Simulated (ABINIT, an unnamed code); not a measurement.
# NbC (Niobocarbide): electron-phonon coupling, part 2 of 6

How strong is the electron-phonon coupling in NbC (Niobocarbide)?

ABINIT 10.8.3; DFT PBE, scalar-relativistic, plane waves, PseudoDojo norm-conserving pseudopotentials.

So far. Step 3 (Relaxing the cell and atoms): The volume changes by +1.2 % in this run and stands +1.2 % from the first cell. Step 4 (Self-consistent run for the response): The cell stands at -0.57 GPa: the relaxation ran with a smoothed and higher cutoff and on another k mesh. The relaxed cell has a = 4.486 Å (conventional setting).

## (5) Linear response at Γ

At q = 0 one unit cell holds all displacements. The response is solved for single atoms along the cell's directions, and symmetry skips those that follow from others. The crystal is treated as a metal, which screens a static field, so no field response is asked.

Input file dfpt_gamma.abi:

```

# common to the responses
getwfk_filepath "gso_WFK"
kptopt 2
nqpt 1
qpt 0.0 0.0 0.0
asr 0
chneut 0

# displacements
rfphon 1
rfatpol 1 2
rfdir 1 1 1
tolvrs 1.0d-10
prtwf 0
prtpot 1

# basis, mesh and filling
ecut 37.0
ngkpt 12 12 12
nshiftk 1
shiftk 0.0 0.0 0.0
istwfk *1
occopt 7
tsmear 0.01
nband 15
nstep 100
diemac 1000000.0
prtebands 0
prtgsr 0

# cell and atoms
acell 5.994742555 5.994742555 5.994742555
rprim 
    0.0 0.7071067812 0.7071067812
    0.7071067812 0.0 0.7071067812
    0.7071067812 0.7071067812 0.0
ntypat 2
znucl 41 6
natom 2
typat 1 2
xred 
    0.0 0.0 0.0
    0.5 0.5 0.5
pp_dirpath "./pseudo"
pseudos "Nb.upf, C.upf"
```

Started as:

```bash
$ OMP_NUM_THREADS=1 mpirun -n 16 abinit dfpt_gamma.abi > dfpt_gamma.log
```

Numbers of over 12 decimals in the logs are rounded to 6 here.

dfpt_gamma.abo, the main output file:

```text
[banners, grids, parts of the stress and lines that vanish by symmetry left out]
- input  file    -> dfpt_gamma.abi
- output file    -> dfpt_gamma.abo
- root for input  files -> dfpt_gammai
- root for output files -> dfpt_gammao

 Symmetries : space group Fm -3 m (#225); Bravais cF (face-center cubic)
================================================================================
 Values of the parameters that define the memory need of the present run (RF).
     intxc =       0      iscf =       7    lmnmax =       6     lnmax =       6
     mgfft =      36  mpssoang =       3    mqgrid =    3001     natom =       2
  nloc_mem =       1    nspden =       1   nspinor =       1    nsppol =       1
      nsym =      48    n1xccc =    2501    ntypat =       2    occopt =       7
   xclevel =       2
-    mband =          15        mffmem =           1         mkmem =          55
-   mkqmem =          55        mk1mem =          55           mpw =        1660
      nfft =       46656          nkpt =         868
- my_mband =          15
================================================================================
================================================================================

--------------------------------------------------------------------------------
------------- Echo of variables that govern the present computation ------------
--------------------------------------------------------------------------------
-
- outvars: echo of selected default values
-   iomode0 =  0 , fftalg0 =312 , wfoptalg0 =  0
-
- outvars: echo of global parameters not present in the input file
-  max_nthreads =    1
-
 -outvars: echo values of preprocessed input variables
 [... echo left out ...]
================================================================================

 chkinp: Checking input parameters for consistency.

[...]
== DATASET  1 ==================================================================
-   mpi_nproc: 16, omp_nthreads: 1 (-1 if OMP is not activated)

--- !DatasetInfo
iteration_state: {dtset: 1, }
dimensions: {natom: 2, nkpt: 868, mband: 15, nsppol: 1, nspinor: 1, nspden: 1, mpw: 1660, }
cutoff_energies: {ecut:  37.0, pawecutdg:  -1.0, }
electrons: {nelect:   1.70000000E+01, charge:   0.00000000E+00, occopt:   7.00000000E+00, tsmear:   1.00000000E-02, }
meta: {optdriver: 1, rfphon: 1, }
...

 mkfilename: getwfk from: gso_WFK

 Real(R)+Recip(G) space primitive vectors, cartesian coordinates (Bohr,Bohr^-1):
 R(1)=  0.0000000  4.2389231  4.2389231  G(1)= -0.1179545  0.1179545  0.1179545
 R(2)=  4.2389231  0.0000000  4.2389231  G(2)=  0.1179545 -0.1179545  0.1179545
 R(3)=  4.2389231  4.2389231  0.0000000  G(3)=  0.1179545  0.1179545 -0.1179545
 Unit cell volume ucvol=  1.5233392E+02 bohr^3
 Angles (23,13,12)=  6.00000000E+01  6.00000000E+01  6.00000000E+01 degrees
 setup1 : take into account q-point for computing boxcut.

 getcut: wavevector=  0.0000  0.0000  0.0000  ngfft=  36  36  36
         ecut(hartree)=     37.000   => boxcut(ratio)=   2.19314

--- Pseudopotential description ------------------------------------------------
- pspini: atom type   1  psp file is ./pseudo/Nb.upf

- pspini: atom type   2  psp file is ./pseudo/C.upf

   3.40315009E+02                                ecore*ucvol(ha*bohr**3)
--------------------------------------------------------------------------------

 ==>  initialize data related to q vector <==

 The list of irreducible perturbations for this q vector is:
    1)    idir= 1    ipert=   1
    2)    idir= 1    ipert=   2

[...]
The perturbation idir=   2  ipert=   1 is
 symmetric of a previously calculated perturbation.
 So, its SCF calculation is not needed.

 The perturbation idir=   3  ipert=   1 is
 symmetric of a previously calculated perturbation.
 So, its SCF calculation is not needed.

 The perturbation idir=   2  ipert=   2 is
 symmetric of a previously calculated perturbation.
 So, its SCF calculation is not needed.

 The perturbation idir=   3  ipert=   2 is
 symmetric of a previously calculated perturbation.
 So, its SCF calculation is not needed.

--------------------------------------------------------------------------------
 Perturbation wavevector (in red.coord.)   0.000000  0.000000  0.000000
 Perturbation : displacement of atom   1   along direction   1
 Found     4 symmetries that leave the perturbation invariant.

[...]
dfpt_looppert : total number of electrons, from k and k+q
  fully or partially occupied states are    1.700000E+01 and    1.700000E+01.
 Initialisation of the first-order wave-functions :
  ireadwf=   0

--- !BeginCycle
iteration_state: {dtset: 1, }
solver: {iscf: 7, nstep: 100, nline: 4, wfoptalg: 0, }
tolerances: {tolvrs: 1.00E-10, }
...

     iter   2DEtotal(Ha)        deltaE(Ha) residm    vres2
-ETOT  1   4.497099     -1.995E+03 1.101E+01 7.730E+02
 ETOT  2   3.887207     -6.099E-01 3.060E-01 3.142E+01
 ETOT  3   3.873388     -1.382E-02 3.154E-03 2.319E+00
 ETOT  4   3.872615     -7.728E-04 5.040E-04 2.430E-02
 ETOT  5   3.872609     -6.412E-06 1.176E-05 2.228E-04
[...]
At SCF step    9       vres2   =  1.11E-11 < tolvrs=  1.00E-10 =>converged.
[...]
Mean square residual over all n,k,spin=   24.060E-14; max=  65.555E-11

 Thirteen components of 2nd-order total energy (hartree) are
 1,2,3: 0th-order hamiltonian combined with 1st-order wavefunctions
     kin0=   1.54165520E+03 eigvalue=   9.19514300E+01  local=  -1.24160078E+03
 4,5,6: 1st-order hamiltonian combined with 1st and 0th-order wfs
 loc psp =  -1.81943727E+03  Hartree=   4.89286751E+02     xc=  -1.27013894E+02
 note that "loc psp" includes a xc core correction that could be resolved
 7,8,9: eventually, occupation + non-local contributions
    edocc=   2.80631900E+02     enl0=   9.60348553E+02   enl1=  -2.17108105E+03
 1-9 gives the relaxation energy (to be shifted if some occ is /=2.0)
   erelax=  -1.99525916E+03
 10,11,12 Non-relaxation  contributions : frozen-wavefunctions and Ewald
 fr.local=   8.66723337E+02 fr.nonlo=   1.08204717E+03  Ewald=   5.13850063E+01
 13,14 Frozen wf xc core corrections (1) and (2)
 frxc 1  =  -1.67747259E+02  frxc 2 =   1.66723516E+02
 Resulting in :
 2DEtotal=    0.3872608471E+01 Ha. Also 2DEtotal=    0.105379044889E+03 eV
    (2DErelax=   -1.9952591601E+03 Ha. 2DEnonrelax=    1.9991317686E+03 Ha)
    (  non-var. 2DEtotal :    3.8726088910E+00 Ha)

[...]
Perturbation wavevector (in red.coord.)   0.000000  0.000000  0.000000
 Perturbation : displacement of atom   2   along direction   1
 Found     4 symmetries that leave the perturbation invariant.

--------------------------------------------------------------------------------

--------------------------------------------------------------------------------

 dfpt_looppert : total number of electrons, from k and k+q
  fully or partially occupied states are    1.700000E+01 and    1.700000E+01.
 Initialisation of the first-order wave-functions :
  ireadwf=   0

--- !BeginCycle
iteration_state: {dtset: 1, }
solver: {iscf: 7, nstep: 100, nline: 4, wfoptalg: 0, }
tolerances: {tolvrs: 1.00E-10, }
...

     iter   2DEtotal(Ha)        deltaE(Ha) residm    vres2
-ETOT  1   5.014472     -5.572E+02 2.971E+00 4.263E+03
[...]
ETOT  8   3.872713     -2.312E-09 2.352E-08 6.447E-09
 ETOT  9   3.872713      4.889E-12 1.058E-09 3.285E-11

 At SCF step    9       vres2   =  3.29E-11 < tolvrs=  1.00E-10 =>converged.
[...]
Mean square residual over all n,k,spin=   36.838E-14; max=  10.584E-10

 Thirteen components of 2nd-order total energy (hartree) are
 1,2,3: 0th-order hamiltonian combined with 1st-order wavefunctions
     kin0=   5.80060526E+02 eigvalue=  -4.45899210E+01  local=  -1.92864208E+02
 4,5,6: 1st-order hamiltonian combined with 1st and 0th-order wfs
 loc psp =  -2.37215046E+02  Hartree=   5.67989809E+01     xc=  -1.88897578E+01
 note that "loc psp" includes a xc core correction that could be resolved
 7,8,9: eventually, occupation + non-local contributions
    edocc=   1.68720194E+01     enl0=   1.60906222E+02   enl1=  -8.79372679E+02
 1-9 gives the relaxation energy (to be shifted if some occ is /=2.0)
   erelax=  -5.58293863E+02
 10,11,12 Non-relaxation  contributions : frozen-wavefunctions and Ewald
 fr.local=   6.89441955E+01 fr.nonlo=   4.44689091E+02  Ewald=   5.13850063E+01
 13,14 Frozen wf xc core corrections (1) and (2)
 frxc 1  =  -1.80834517E+01  frxc 2 =   1.52317353E+01
 Resulting in :
 2DEtotal=    0.3872713360E+01 Ha. Also 2DEtotal=    0.105381899047E+03 eV
    (2DErelax=   -5.5829386271E+02 Ha. 2DEnonrelax=    5.6216657607E+02 Ha)
    (  non-var. 2DEtotal :    3.8727135399E+00 Ha)

[...]
---- first-order wavefunction calculations are completed ----

 ==> Compute Derivative Database <==

 [... matrices left out ...]
  Phonon wavevector (reduced coordinates) :  0.00000  0.00000  0.00000
 Phonon energies in Hartree :
   1.510411E-05  1.510411E-05  1.510411E-05  2.357539E-03  2.357539E-03
   2.357539E-03
 Phonon frequencies in cm-1    :
-  3.314968E+00  3.314968E+00  3.314969E+00  5.174200E+02  5.174200E+02
-  5.174200E+02

== END DATASET(S) ==============================================================
================================================================================

 -outvars: echo values of variables after computation
            acell      5.9947425550E+00  5.9947425550E+00  5.9947425550E+00 Bohr
           etotal      3.8727133596E+00
            fcart      0.0000000000E+00  0.0000000000E+00  0.0000000000E+00
           strten      0.0000000000E+00  0.0000000000E+00  0.0000000000E+00
================================================================================
```

Numbers from this step:

```
largest acoustic frequency at the zone centre before the sum rule : 3.31 cm⁻¹
highest optical zone-centre mode (no LO-TO term)                  : 517.4 cm⁻¹
lowest optical zone-centre mode                                   : 517.4 cm⁻¹
```

The acoustic modes at Γ come out as far as 3.3 cm⁻¹ from zero, where they should vanish, a small numerical error.

## (6) Phonons on a q mesh

Linear response treats each wavevector of the 4×4×4 mesh in the unit cell; the first-order potentials are kept for the electron-phonon matrix elements.

Input file dfpt_q.abi:

```
ndtset 7

# wavevectors
qpt1 0.25 0.0 0.0
qpt2 0.5 0.0 0.0
qpt3 0.25 0.25 0.0
qpt4 0.5 0.25 0.0
qpt5 -0.25 0.25 0.0
qpt6 0.5 0.5 0.0
qpt7 -0.25 0.5 0.25

# displacements
getwfk_filepath "gso_WFK"
getwfq_filepath "gso_WFK"
kptopt 3
nqpt 1
rfphon 1
rfatpol 1 2
rfdir 1 1 1
tolvrs 1.0d-10
prtwf 0
prtpot 1

# basis, mesh and filling
ecut 37.0
ngkpt 12 12 12
nshiftk 1
shiftk 0.0 0.0 0.0
istwfk *1
occopt 7
tsmear 0.01
nband 15
nstep 100
diemac 1000000.0
prtebands 0
prtgsr 0

# cell and atoms
acell 5.994742555 5.994742555 5.994742555
rprim 
    0.0 0.7071067812 0.7071067812
    0.7071067812 0.0 0.7071067812
    0.7071067812 0.7071067812 0.0
ntypat 2
znucl 41 6
natom 2
typat 1 2
xred 
    0.0 0.0 0.0
    0.5 0.5 0.5
pp_dirpath "./pseudo"
pseudos "Nb.upf, C.upf"
```

Started as:

```bash
$ OMP_NUM_THREADS=1 mpirun -n 16 abinit dfpt_q.abi > dfpt_q.log
```

dfpt_q.abo, the main output file:

```text
[banners, grids, parts of the stress and lines that vanish by symmetry left out]
- input  file    -> dfpt_q.abi
- output file    -> dfpt_q.abo
- root for input  files -> dfpt_qi
[...]
DATASET    1 : space group Fm -3 m (#225); Bravais cF (face-center cubic)
[...]
nfft =       46656          nkpt =        1728
[...]
DATASET    2 : space group Fm -3 m (#225); Bravais cF (face-center cubic)
[...]
nfft =       46656          nkpt =        1728
[...]
DATASET    3 : space group Fm -3 m (#225); Bravais cF (face-center cubic)
[...]
nfft =       46656          nkpt =        1728
[...]
DATASET    4 : space group Fm -3 m (#225); Bravais cF (face-center cubic)
[...]
nfft =       46656          nkpt =        1728
[...]
DATASET    5 : space group Fm -3 m (#225); Bravais cF (face-center cubic)
[...]
nfft =       46656          nkpt =        1728
[...]
DATASET    6 : space group Fm -3 m (#225); Bravais cF (face-center cubic)
[...]
nfft =       46656          nkpt =        1728
[...]
DATASET    7 : space group Fm -3 m (#225); Bravais cF (face-center cubic)
[...]
nfft =       46656          nkpt =        1728
[...]
== DATASET  1 ==================================================================
[...]
cutoff_energies: {ecut:  37.0, pawecutdg:  -1.0, }
[...]
Perturbation : displacement of atom   1   along direction   1
[...]
-ETOT  1   17.793262698464     -2.304E+03 1.100E+01 4.147E+05
 ETOT  2   27.130441374066      9.337E+00 1.427E-01 7.724E+05
 ETOT  3   5.928955     -2.120E+01 2.188E-02 2.868E+03
 ETOT  4   5.803823     -1.251E-01 5.725E-04 4.382E+01
 ETOT  5   5.791245     -1.258E-02 2.841E-05 1.276E+00
[...]
At SCF step   13       vres2   =  3.95E-11 < tolvrs=  1.00E-10 =>converged.
[...]
Perturbation : displacement of atom   1   along direction   2
[...]
-ETOT  1   4.176369     -2.006E+03 1.116E+01 5.210E+02
[...]
At SCF step   13       vres2   =  9.30E-14 < tolvrs=  1.00E-10 =>converged.
[...]
Perturbation : displacement of atom   2   along direction   1
[...]
-ETOT  1   11.959916449365     -5.807E+02 1.827E+00 1.847E+05
[...]
At SCF step   14       vres2   =  4.04E-12 < tolvrs=  1.00E-10 =>converged.
[...]
Perturbation : displacement of atom   2   along direction   2
[...]
-ETOT  1   5.961930     -5.573E+02 2.201E+00 4.797E+03
[...]
At SCF step   11       vres2   =  1.32E-12 < tolvrs=  1.00E-10 =>converged.
[...]
Phonon wavevector (reduced coordinates) :  0.25000  0.00000  0.00000
 Phonon energies in Hartree :
[...]
Phonon frequencies in cm-1    :
-  1.352843E+02  1.352843E+02  2.152413E+02  5.473558E+02  5.473558E+02
-  6.003563E+02
[...]
== DATASET  2 ==================================================================
[...]
cutoff_energies: {ecut:  37.0, pawecutdg:  -1.0, }
[...]
Perturbation : displacement of atom   1   along direction   1
[...]
-ETOT  1   5.808581     -2.304E+03 1.057E+01 2.680E+04
[...]
Perturbation : displacement of atom   1   along direction   2
[...]
-ETOT  1   1.774849     -2.020E+03 1.111E+01 2.161E+02
[...]
Perturbation : displacement of atom   2   along direction   1
[...]
-ETOT  1   12.015957281043     -5.796E+02 2.300E+00 5.628E+04
[...]
Perturbation : displacement of atom   2   along direction   2
[...]
-ETOT  1   6.780404     -5.576E+02 2.470E+00 5.385E+03
[...]
Phonon wavevector (reduced coordinates) :  0.50000  0.00000  0.00000
 Phonon energies in Hartree :
[...]
Phonon frequencies in cm-1    :
-  1.004892E+02  1.004892E+02  1.461107E+02  5.767662E+02  5.767662E+02
-  6.390302E+02
[...]
== DATASET  3 ==================================================================
[...]
cutoff_energies: {ecut:  37.0, pawecutdg:  -1.0, }
[...]
Perturbation : displacement of atom   1   along direction   1
[...]
-ETOT  1   12.887302244941     -2.217E+03 1.107E+01 2.016E+05
[...]
Perturbation : displacement of atom   2   along direction   1
[...]
-ETOT  1   8.424076     -5.756E+02 2.895E+00 6.395E+04
[...]
Phonon wavevector (reduced coordinates) :  0.25000  0.25000  0.00000
 Phonon energies in Hartree :
[...]
Phonon frequencies in cm-1    :
-  1.526652E+02  1.526652E+02  1.905812E+02  5.199212E+02  5.199212E+02
-  6.058174E+02
[...]
== DATASET  4 ==================================================================
[...]
cutoff_energies: {ecut:  37.0, pawecutdg:  -1.0, }
[...]
Perturbation : displacement of atom   1   along direction   1
[...]
-ETOT  1   8.581448     -2.257E+03 1.036E+01 2.242E+04
[...]
Perturbation : displacement of atom   1   along direction   2
[...]
-ETOT  1   5.789696     -2.112E+03 1.118E+01 8.238E+03
[...]
Perturbation : displacement of atom   1   along direction   3
[...]
-ETOT  1   4.548172     -2.046E+03 1.106E+01 4.694E+02
[...]
Perturbation : displacement of atom   2   along direction   1
[...]
-ETOT  1   9.707987     -5.777E+02 2.385E+00 3.949E+04
[...]
Phonon wavevector (reduced coordinates) :  0.50000  0.25000  0.00000
 Phonon energies in Hartree :
[...]
Phonon frequencies in cm-1    :
-  1.714356E+02  1.859773E+02  2.176667E+02  5.537490E+02  5.692470E+02
-  5.875793E+02
[...]
== DATASET  5 ==================================================================
[...]
cutoff_energies: {ecut:  37.0, pawecutdg:  -1.0, }
[...]
Perturbation : displacement of atom   2   along direction   1
[...]
-ETOT  1   7.584313     -5.691E+02 2.042E+00 2.185E+04
[...]
Perturbation : displacement of atom   2   along direction   3
[...]
-ETOT  1   6.653096     -5.578E+02 2.452E+00 5.159E+03
[...]
Phonon wavevector (reduced coordinates) : -0.25000  0.25000  0.00000
 Phonon energies in Hartree :
[...]
Phonon frequencies in cm-1    :
-  1.266319E+02  1.727326E+02  1.943290E+02  5.220776E+02  5.735575E+02
-  6.143789E+02
[...]
== DATASET  6 ==================================================================
[...]
cutoff_energies: {ecut:  37.0, pawecutdg:  -1.0, }
[...]
Perturbation : displacement of atom   1   along direction   1
[...]
-ETOT  1   7.454364     -2.202E+03 1.044E+01 5.279E+03
[...]
Perturbation : displacement of atom   2   along direction   1
[...]
-ETOT  1   7.431400     -5.746E+02 2.824E+00 1.853E+04
[...]
Phonon wavevector (reduced coordinates) :  0.50000  0.50000  0.00000
 Phonon energies in Hartree :
[...]
Phonon frequencies in cm-1    :
-  1.982948E+02  1.982948E+02  2.314318E+02  5.356459E+02  5.356459E+02
-  5.737024E+02
[...]
== DATASET  7 ==================================================================
[...]
cutoff_energies: {ecut:  37.0, pawecutdg:  -1.0, }
[...]
Perturbation : displacement of atom   1   along direction   1
[...]
-ETOT  1   6.412766     -2.144E+03 1.122E+01 4.275E+03
[...]
Perturbation : displacement of atom   1   along direction   2
[...]
-ETOT  1   7.319877     -2.190E+03 1.082E+01 2.683E+03
[...]
Perturbation : displacement of atom   2   along direction   1
[...]
-ETOT  1   7.302566     -5.692E+02 1.947E+00 1.414E+04
[...]
At SCF step   13       vres2   =  7.52E-11 < tolvrs=  1.00E-10 =>converged.
[...]
Perturbation : displacement of atom   2   along direction   2
[...]
-ETOT  1   7.186041     -5.738E+02 2.143E+00 1.772E+04
[...]
ETOT  9   4.687497     -7.515E-11 2.515E-10 2.234E-07
 ETOT 10   4.687497     -4.593E-11 2.620E-11 5.736E-11
 At SCF step   10       vres2   =  5.74E-11 < tolvrs=  1.00E-10 =>converged.
[...]
Phonon wavevector (reduced coordinates) : -0.25000  0.50000  0.25000
 Phonon energies in Hartree :
[...]
Phonon frequencies in cm-1    :
-  1.758577E+02  2.184087E+02  2.184087E+02  5.384975E+02  5.384975E+02
-  5.849506E+02
[...]
fcart7     0.0000000000E+00  0.0000000000E+00  0.0000000000E+00
       
================================================================================
```

Read from the output:

```
lowest mode on the q mesh (acoustic ones at the zone centre apart) : 100.5 cm⁻¹
```

Frequencies (cm⁻¹) before the sum rule at the irreducible wavevectors but Γ, which is solved apart; negative means imaginary. Frequencies by wavevector:

```csv
q (fractions),star,mode 1,mode 2,mode 3,mode 4,mode 5,mode 6
0.25 0 0,8,135.3,135.3,215.2,547.4,547.4,600.4
0.5 0 0,4,100.5,100.5,146.1,576.8,576.8,639
0.25 0.25 0,6,152.7,152.7,190.6,519.9,519.9,605.8
0.5 0.25 0,24,171.4,186,217.7,553.8,569.2,587.6
-0.25 0.25 0,12,126.6,172.7,194.3,522.1,573.6,614.4
0.5 0.5 0,3,198.3,198.3,231.4,535.6,535.6,573.7
-0.25 0.5 0.25,6,175.9,218.4,218.4,538.5,538.5,585
```

[end of part 2 of 6]

[Host names and launcher messages were left out of these logs when they were recorded.]

[Logs are printed without paths, hosts, clocks, repeated set-up lines and the standing remarks that a program may print on its own settings, such as how far it seeks lower states.]

[Hosts, paths, dates, database ids (printed as entryN), source tags and the programs' standing remarks are cut or masked in the printed files.]
